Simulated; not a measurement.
# Preparing RbIO3 (R3m) as a host crystal, part 2 of 2

Aim: the runs on the perfect crystal RbIO3 (R3m) that a defect calculation needs first.

Plane-wave PAW DFT, PBEsol; relaxation of the host's cell and atoms (the session's first sound run).

So far. Step 3 (Dielectric tensors of the host): The principal values of the electronic dielectric tensor are 3.51, 4.11 and 4.11. The principal values of the static dielectric tensor are 7.48, 9.15 and 9.15.

## (4) Defect free supercell on its symmetric sites

This cell, the one that will hold the defects, is built from the relaxed host. It is run at the k-points of the defect runs; forces that show here come from the change of settings, chiefly the coarser sampling.

This step: plane-wave PAW DFT, PBEsol; single point of the defect-free supercell.

System of this step: RbIO3 (R3m). The cell holds 135 atoms: 27 Rb, 27 I and 81 O. Its edges and angles: a = 13.446 Å, b = 13.446 Å, c = 13.446 Å, α = 89.5°, β = 89.5°, γ = 89.5°.

File pristine.point/input.yaml:

```yaml
crystal:
  lattice:
    - [9.4646181191, 5.4643998686, 7.832651223]
    - [-9.4646181191, 5.4643998686, 7.832651223]
    - [0.0, -10.9287995879, 7.8326513272]
  atoms:
    - { symbol: Rb, position: [0.1714512655, 0.1714512655, 0.1714512655] }
    - { symbol: I, position: [0.0009168073, 0.0009168073, 0.0009168073] }
    - { symbol: O, position: [0.01307305, 0.1987191606, 0.01307305] }
    - { symbol: O, position: [0.01307305, 0.01307305, 0.1987191606] }
    - { symbol: O, position: [0.1987191606, 0.01307305, 0.01307305] }
    - { symbol: Rb, position: [0.1714512655, 0.1714512655, 0.5047845988] }
    - { symbol: I, position: [0.0009168073, 0.0009168073, 0.3342501406] }
    - { symbol: O, position: [0.01307305, 0.1987191606, 0.3464063833] }
    - { symbol: O, position: [0.01307305, 0.01307305, 0.5320524939] }
    - { symbol: O, position: [0.1987191606, 0.01307305, 0.3464063833] }
    - { symbol: Rb, position: [0.1714512655, 0.1714512655, 0.8381179321] }
    - { symbol: I, position: [0.0009168073, 0.0009168073, 0.667583474] }
    - { symbol: O, position: [0.01307305, 0.1987191606, 0.6797397167] }
    - { symbol: O, position: [0.01307305, 0.01307305, 0.8653858273] }
    - { symbol: O, position: [0.1987191606, 0.01307305, 0.6797397167] }
    - { symbol: Rb, position: [0.1714512655, 0.5047845988, 0.1714512655] }
    - { symbol: I, position: [0.0009168073, 0.3342501406, 0.0009168073] }
    - { symbol: O, position: [0.01307305, 0.5320524939, 0.01307305] }
    - { symbol: O, position: [0.01307305, 0.3464063833, 0.1987191606] }
    - { symbol: O, position: [0.1987191606, 0.3464063833, 0.01307305] }
    - { symbol: Rb, position: [0.1714512655, 0.5047845988, 0.5047845988] }
    - { symbol: I, position: [0.0009168073, 0.3342501406, 0.3342501406] }
    - { symbol: O, position: [0.01307305, 0.5320524939, 0.3464063833] }
    - { symbol: O, position: [0.01307305, 0.3464063833, 0.5320524939] }
    - { symbol: O, position: [0.1987191606, 0.3464063833, 0.3464063833] }
    - { symbol: Rb, position: [0.1714512655, 0.5047845988, 0.8381179321] }
    - { symbol: I, position: [0.0009168073, 0.3342501406, 0.667583474] }
    - { symbol: O, position: [0.01307305, 0.5320524939, 0.6797397167] }
    - { symbol: O, position: [0.01307305, 0.3464063833, 0.8653858273] }
    - { symbol: O, position: [0.1987191606, 0.3464063833, 0.6797397167] }
[... 99 atom lines left out ...]
    - { symbol: O, position: [0.8653858273, 0.6797397167, 0.3464063833] }
    - { symbol: Rb, position: [0.8381179321, 0.8381179321, 0.8381179321] }
    - { symbol: I, position: [0.667583474, 0.667583474, 0.667583474] }
    - { symbol: O, position: [0.6797397167, 0.8653858273, 0.6797397167] }
    - { symbol: O, position: [0.6797397167, 0.6797397167, 0.8653858273] }
    - { symbol: O, position: [0.8653858273, 0.6797397167, 0.6797397167] }
basis:
  ecutwfc: 420
  xc_grid: 2
hamiltonian:
  xc: pbesol
kpoints:
  mp_grid: { grid: [1, 1, 1] }
scf:
  occupations: { method: fermi_dirac, width: 0.01 }
  max_iter: 80
output:
  forces: true
checkpoint:
  write: "../pristine.point.run"
  compress: false
  write_wavefunctions: false
  write_every: 100000
```

Run with:

```
$ dft run input.yaml --threads 32 --pin off --max-ram 84787MiB --backend cuda --events-out ev --progress --plain --runs-dir out --max-vram 78GiB
```

Numbers of over 12 decimals in the logs are rounded to 6 here.

What it wrote:

```text
[...]
device memory: the entry about to start is reckoned to put 6.4 GiB on a device that reports 178.6 GiB free (of which the cap on the GPU budget leaves the run 78.0 GiB)
GPU FFT provider: cuFFT
GPU libraries: cuBLAS 13.8.1, cuFFT 12.4.0, cuSOLVER 12.3.2
GPU matrix products: emulated (plane waves: as basis.precision tells), large ones in fixed point in workspaces of 1.00 GiB
Crystal: 135 atoms, lattice volume = 2430.556 Å³
Basis set: ecut = 420 eV, 47499 PW (Γ), exchange–correlation on 180×180×180 points (8 copies of the dense FFT grid, shifted against one another)
Bands: 729, of which v1, the nominal top of the filled ones, is band 594 counted from 1 (593 counted from 0)
Symmetry: 162 space group operations
[...]
k-points: 1
[...]
GPU buffer pool allocated for 729000 grid points (all kernels)
GPU transforms: local potential and band sums: pruned to the plane-wave sphere, on 90×90×90
[...]
SCF iter   1: F=—  HF=-332889.174343 eV  |Δ(HF+E_count)|=         —  Δρ=1.30e-2  dr2=3.45e0  Hψ=3597
[...]
SCF iter   3: F=—  HF=-332888.307789 eV  |Δ(HF+E_count)|=   2.19e-2  Δρ=1.08e-3  dr2=1.79e-2  Hψ=1074
automatic band count: iteration 3 solves 688 bands in place of 729: the levels show a gap, and the empty bands left out lie too high to hold charge; the band table lists the bands solved (type scf.n_extra_bands for more)
SCF iter   4: F=—  HF=-332888.315644 eV  |Δ(HF+E_count)|=   7.85e-3  Δρ=1.69e-4  dr2=6.59e-4  Hψ=1220
[...]
SCF iter   8: F=-332888.313364 eV  HF=-332888.313364 eV  |Δ(HF+E_count)|=   9.60e-8  Δρ=8.02e-7  dr2=1.76e-8  Hψ=2327
SCF 1 converged in 8 iterations: F = -332888.313364 eV  dr2 = 1.76e-8
[...]
SCF converged after 8 iterations
Free energy (F): -332888.313364 eV
[...]
Internal energy: -332888.313364 eV  (E = F + TS)
E sigma→0 (E₀):  -332888.313364 eV
Fermi energy:    7.300410 eV
[...]
--- Forces (eV/Å), atoms counted from 1 ---
  atom   1  Rb     0.00000000     0.00000000     0.00084474
  atom   2  I      0.00000000     0.00000000     0.14168027
  atom   3  O      0.11015342    -0.06359711    -0.04750488
  atom   4  O     -0.00000000     0.12719422    -0.04750488
  atom   5  O     -0.11015342    -0.06359711    -0.04750488
  atom   6  Rb     0.00000000     0.00000000     0.00084474
  [... 129 more lines of this table ...]
  max |Σ_I F_I| component: 2.80e-4 eV/Å
```

It took 1.4 s on 1 × NVIDIA GB200 with 32 threads of Arm Neoverse V2, shared host; peak memory 1.3 GiB.

Force (size) by element, in eV/Å:

```csv
element,atoms,mean,spread (r.m.s.),least,largest
Rb,27,0.001,0.000,0.001,0.001
I,27,0.142,0.000,0.142,0.142
O,81,0.136,0.000,0.136,0.136
```

The atoms with the largest values:

```csv
atom,"x, y, z (Å)",force (eV/Å)
I2,"0.00, 0.00, 0.02","0.000, 0.000, 0.142"
I7,"0.00, -3.64, 2.63","0.000, 0.000, 0.142"
I12,"0.00, -7.29, 5.24","0.000, 0.000, 0.142"
I17,"-3.15, 1.82, 2.63","0.000, 0.000, 0.142"
I27,"-3.15, -5.46, 7.85","0.000, 0.000, 0.142"
I32,"-6.31, 3.64, 5.24","0.000, 0.000, 0.142"
I22,"-3.15, -1.82, 5.24","0.000, 0.000, 0.142"
I37,"-6.31, 0.00, 7.85","0.000, 0.000, 0.142"
```

## (5) Defect free supercell relaxed from displaced atoms

This step: plane-wave PAW DFT, PBEsol; relaxation of the defect-free supercell from random displacements, a test of the host's stability.

pristine.rattled/input.yaml, as its differences from pristine.point/input.yaml of step 4:

```diff
@@ -55,4 +55,8 @@
   forces: true
+relax:
+  f_tol: 0.015
+  max_steps: 120
+  random_displacement: { amplitude: 0.06, seed: 2957 }
 checkpoint:
-  write: "../pristine.point.run"
+  write: "../pristine.rattled.run"
   compress: false
```

What it wrote:

```text
[...]
GPU FFT provider: cuFFT
GPU libraries: cuBLAS 13.8.1, cuFFT 12.4.0, cuSOLVER 12.3.2
[...]
Crystal: 135 atoms, lattice volume = 2430.556 Å³
Basis set: ecut = 420 eV, 47499 PW (Γ), exchange–correlation on 180×180×180 points (8 copies of the dense FFT grid, shifted against one another)
Bands: 729, of which v1, the nominal top of the filled ones, is band 594 counted from 1 (593 counted from 0)
Symmetry: 1 space group operations
k-points: 1
[...]
GPU buffer pool allocated for 729000 grid points (all kernels)
[...]
SCF iter   1: F=—  HF=-332885.512712 eV  |Δ(HF+E_count)|=         —  Δρ=1.31e-2  dr2=3.55e0  Hψ=3415
[...]
SCF iter   9: F=-332884.634989 eV  HF=-332884.634990 eV  |Δ(HF+E_count)|=   1.97e-7  Δρ=7.67e-6  dr2=1.44e-6  Hψ=2111
SCF 1 converged in 9 iterations: F = -332884.634989 eV  dr2 = 1.44e-6
[...]
relax step   1: F+E_penalty+E_count = -332884.63498886 eV  Δ(F+E_penalty+E_count) = +0.000e0 eV  max|allowed force component| = 4.305e0 eV/Å  Δτ_max = 0.0000 Å  (9 SCF iters, dr2 threshold 5.63e-6 eV, accepted)
[...]
relax step   2: F+E_penalty+E_count = -332886.88145396 eV  Δ(F+E_penalty+E_count) = -2.246e0 eV  max|allowed force component| = 1.409e0 eV/Å  Δτ_max = 0.1922 Å  (8 SCF iters, dr2 threshold 1.00e-4 eV, accepted)
relax step   3: F+E_penalty+E_count = -332888.33499462 eV  Δ(F+E_penalty+E_count) = -1.454e0 eV  max|allowed force component| = 7.032e-2 eV/Å  Δτ_max = 0.1531 Å  (8 SCF iters, dr2 threshold 1.00e-4 eV, accepted)
relax step   4: F+E_penalty+E_count = -332888.34329160 eV  Δ(F+E_penalty+E_count) = -8.297e-3 eV  max|allowed force component| = 4.766e-3 eV/Å  Δτ_max = 0.0218 Å  (8 SCF iters, dr2 threshold 3.09e-7 eV, accepted)
[...]
SCF iter   3: F=-332888.343292 eV  HF=-332888.343292 eV  |Δ(HF+E_count)|=   2.70e-8  Δρ=1.13e-6  dr2=2.90e-8  Hψ=1816
SCF 5 converged in 3 iterations: F = -332888.343292 eV  dr2 = 2.90e-8
relax step   5: F+E_penalty+E_count = -332888.34329169 eV  Δ(F+E_penalty+E_count) = -8.685e-8 eV  max|allowed force component| = 4.762e-3 eV/Å  Δτ_max = 0.0000 Å  (3 SCF iters, accepted)
SCF converged after 3 iterations
Free energy (F): -332888.343292 eV
[...]
Internal energy: -332888.343292 eV  (E = F + TS)
E sigma→0 (E₀):  -332888.343292 eV
Fermi energy:    7.282720 eV
[...]
--- Forces (eV/Å), atoms counted from 1 ---
  atom   1  Rb     0.00036470    -0.00200213    -0.00107128
  atom   2  I     -0.00027867     0.00058091     0.00319569
  atom   3  O      0.00179215    -0.00074183    -0.00157697
  atom   4  O      0.00137384     0.00178192    -0.00208824
  atom   5  O     -0.00079581    -0.00146123    -0.00152441
  atom   6  Rb    -0.00097538     0.00051752    -0.00033289
  [... 129 more lines of this table ...]
  max |Σ_I F_I| component: 4.05e-5 eV/Å
--- Relaxed structure (5 steps of the walk, 5 accepted, 0 SCFs on fresh bases) ---
  F+E_penalty+E_count = -332888.34329169 eV   max|allowed force component| = 4.762e-3 eV/Å
  atoms:
    - { symbol: Rb, position: [0.171696, 0.171446, 0.171477] }
    - { symbol: I, position: [0.001018, 0.000702, 0.000931] }
    - { symbol: O, position: [0.013379, 0.198214, 0.013253] }
    - { symbol: O, position: [0.013402, 0.013215, 0.198332] }
    - { symbol: O, position: [0.198451, 0.013142, 0.013215] }
    - { symbol: Rb, position: [0.171734, 0.171343, 0.504897] }
  [... 129 more lines of this table ...]
```

It took 4.4 s on 1 × NVIDIA GB200 with 32 threads; peak memory 1.3 GiB.

Relaxation path:

```csv
step,energy less that of the first step (eV),largest force component (eV/Å)
1,0.0000,4.3047
2,-2.2465,1.4088
3,-3.7000,0.0703
4,-3.7083,0.0048
5,-3.7083,0.0048
```

The relaxation ends 27 meV an atom lower than the displaced start, with a largest force component of 0.0048 eV/Å.

## (6) What came out

```yaml
primitive_cell_vectors_lengths: 4.482, 4.482, 4.482 Å
electronic_dielectric_constant: principal values (3.51, 4.11, 4.11)
static_dielectric_constant: principal values (7.48, 9.15, 9.15)
gap_on_the_k_mesh_of_the_response_run_pbesol: 2.47 eV
symmetric_supercell_less_the_displaced_and_relaxed_one: 0.030 eV
```

Step 5: The energy fell by 3.708 eV from the randomly displaced start; against the sites as typed, O63 ends farthest off, by 0.01 Å, once the mean shift is taken out. The displaced cell ends a little lower than the symmetric single point, which was not relaxed at these k-points, and keeps its space group, so no other structure shows. The k-mesh can miss the band edges, so this gap is an upper bound at this level. All at zero temperature.

[Logs are printed without paths, hosts, clocks, repeated set-up lines and the standing remarks that a program may print on its own settings, such as how far it seeks lower states.]

[Hosts, paths, dates, database ids (printed as entryN), source tags and the programs' standing remarks are cut or masked in the printed files.]

[Runs of the host that timed out are not shown.]

[For some hosts the program warned that the k-mesh of the response run may be too coarse for force constants and the static dielectric constant; such warnings are not always shown.]

[The program warned that the k-mesh of a response run behind this text may be too coarse: force constants, and the static dielectric constant and all else formed from them, are not shown converged.]
